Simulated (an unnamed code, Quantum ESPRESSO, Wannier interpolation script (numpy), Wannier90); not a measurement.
# Spin Hall response of In, part 3 of 3

Aim: the intrinsic spin Hall conductivity of In and its change with filling.

Quantum ESPRESSO and Wannier90; PBE, plane waves, spinors with spin–orbit coupling; Wannier interpolation.

So far. Step 8 (Interpolation on dense meshes): The model follows the run's bands within 1.4 eV of the Fermi energy to 29 meV r.m.s. and 58 meV at worst, inside the 50 and 400 meV that were set as limits. Step 8 (Interpolation on dense meshes): On the meshes from coarse to fine the spin Hall component z:xy at 300 K reads -116, -125 and -124 (hbar/e) S/cm. The last step changes it by about 1 %, so at the Fermi energy the sum has settled for this model.

## 9. Spin Hall conductivity by postw90

Level of this step: PBE plane-wave DFT on spinors with spin-orbit coupling, PseudoDojo norm-conserving fully relativistic potentials; Wannier interpolation, rigid bands, intrinsic parts (Wannier90).

postw90 gives one component by its own formula, as a check of size and sign.

Contents of w.win:

```
(the same file with)
berry = true
berry_task = shc
shc_method = qiao
berry_kmesh = 48 48 48
shc_alpha = 1
shc_beta = 2
shc_gamma = 3
kubo_adpt_smr = false
kubo_smr_fixed_en_width = 0.02
fermi_energy_min = 9.6217
fermi_energy_max = 11.6217
fermi_energy_step = 0.1
```

On the command line:

```sh
OMP_NUM_THREADS=1 mpirun -n 2 postw90.x w > shc.out
```

What it wrote:

```text
[excerpt: banners, tables of k-points and intermediate centres left out]
                                    SYSTEM
                                    ------
                              Lattice Vectors (Ang)
                    a_1    -1.625470   1.625470   2.473700
                    a_2     1.625470  -1.625470   2.473700
                    a_3     1.625470   1.625470  -2.473700
                   Unit Cell Volume:      26.14357  (Ang^3)
                        Reciprocal-Space Vectors (Ang^-1)
                    b_1    -0.000000   1.932729   1.269997
                    b_2     1.932729  -0.000000   1.269997
                    b_3     1.932729   1.932729  -0.000000
 *----------------------------------------------------------------------------*
 |   Site       Fractional Coordinate          Cartesian Coordinate (Ang)     |
 +----------------------------------------------------------------------------+
 | in   1   0.00000   0.00000   0.00000   |    0.00000   0.00000   0.00000    |
 *----------------------------------------------------------------------------*
 *-------------------------------- POSTW90 -----------------------------------*
 |  Number of Wannier Functions               :                 8             |
 |  Number of electrons per state             :                 1             |
 |  Scissor shift applied to conduction bands :             0.000             |
 |  Number of valence bands                   :       not defined             |
 |  Fermi energy     :      21 steps from    9.622 to   11.622 eV             |
 |  Output verbosity (1=low, 5=high)          :                 1             |
 |  Timing Level (1=low, 5=high)              :                 1             |
 |  Optimisation (0=memory, 3=speed)          :                 3             |
[... cut ...]
 +----------------------------------------------------------------------------+
 | Completeness relation is fully satisfied [Eq. (B1), PRB 56, 12847 (1997)]  |
 +----------------------------------------------------------------------------+
 |                  b_k Vectors (Ang^-1) and Weights (Ang^2)                  |
 |                  ----------------------------------------                  |
 |            No.         b_k(x)      b_k(y)      b_k(z)        w_b           |
 |            ---        --------------------------------     --------        |
 +----------------------------------------------------------------------------+
 |                           b_k Directions (Ang^-1)                          |
 |                           -----------------------                          |
 |            No.           x           y           z                         |
 |            ---        --------------------------------                     |
 +----------------------------------------------------------------------------+
 Reading restart information from file w.chk :
 written on   at 20:38:13 ... done
 Reading overlaps from w.mmn in get_AA_R
 Reading spin matrices from w.spn in get_SS_R : Created
 Reading spin matrices from w.spn in get_SHC_R : Created
 Reading overlaps from w.mmn in get_SHC_R
 Properties calculated in module  b e r r y
   * Spin Hall Conductivity
     Qiao's SHC (Phys.Rev.B 98.214402)
     Fermi energy scan
 Calculation started
 Interpolation grid: 48 48 48
 Using fixed smearing
       fixed smearing width    0.020 eV
 Output data files related to Spin Hall conductivity:
   * w-shc-fermiscan.dat
 All done: postw90 exiting
```

T = 0 K, mesh [48, 48, 48]; the frozen window ends at +1.4 eV, and values beyond are untested. The spin Hall conductivity, z:xy by shift of the Fermi energy, zero at the Fermi energy typed for the model:

| shift of the Fermi energy (eV) | spin Hall conductivity, z:xy ((hbar/e) S/cm) |
| --- | --- |
| -1.000 | -9.6 |
| -0.900 | -12.4 |
| -0.800 | -14.3 |
| -0.700 | -14.6 |
| -0.600 | -21.1 |
| -0.500 | -27.2 |
| -0.400 | -34.2 |
| -0.300 | -54.4 |
| -0.200 | -65.7 |
| -0.100 | -89.9 |
| 0.000 | -117 |
| 0.100 | -105 |
| 0.200 | -89.5 |
| 0.300 | -66.4 |
| 0.400 | -42.5 |
| 0.500 | -35.7 |
| 0.600 | -60.4 |
| 0.700 | -25.1 |
| 0.800 | -31.1 |
| 0.900 | -30.6 |
| 1.000 | -37.7 |

The scan is centred on the Fermi energy typed for the model. At zero temperature and on this coarse mesh it is a rough check: at zero shift it gives -117, and the dense sum at 300 K gave -124 for this component.

## 10. A check by hand

The volume an atom is 26.14 Å³, and its cube root, d = 2.97 Å, serves as a length scale. One conductance quantum over that length gives (e²/h)/d = 3.874×10⁻⁵ S / 2.97×10⁻⁸ cm = 1304 S/cm. The computed -124 (ħ/e) × S/cm is -0.10 of that. For a sample with a resistivity of 50 μΩ cm (σ = 2×10⁴ S/cm, a value assumed for the example) the spin Hall angle, θ = (2e/ħ) σ_s/σ, would be 2 × -124/20000 = -1.2 %; authors who leave out the factor 2 quote half of that.

## 11. What came out

| Item | Value |
| --- | --- |
| spin Hall conductivity z:xy (spin:current,field) at 300 K | -124 (hbar/e) S/cm |
| orbital Hall conductivity z:xy at 300 K, atom-centred L of all projected shells | 782 (hbar/e) S/cm |
| Wannier functions | 8, miss along the path 29 meV r.m.s. near the Fermi energy |

The spin Hall conductivity z:xy is -124 (hbar/e) S/cm. Within ±1.0 eV this spin Hall component is largest in size, about -124, with the Fermi energy shifted by 0.00 eV; away from zero shift the mesh wasn't checked. Only the intrinsic part is computed; wherever there are carriers, scattering adds side-jump and skew parts of either sign.

[Logs and program files are shortened in this print: banners, set-up blocks, solver, clock and traceback lines can be left out without a mark of their own.]

[Logs are printed without paths, hosts, clocks, repeated set-up lines and the standing remarks that a program may print on its own settings, such as how far it seeks lower states.]

[Hosts, paths, dates, database ids (printed as entryN), source tags and the programs' standing remarks are cut or masked in the printed files.]

[Where a cell is said to come from a database of computed structures, the database is the Materials Project.]

[Lattice constants of own cells that a recipe calls measured were typed without a cited source.]

[This study's Quantum ESPRESSO runs used version 7.5.]
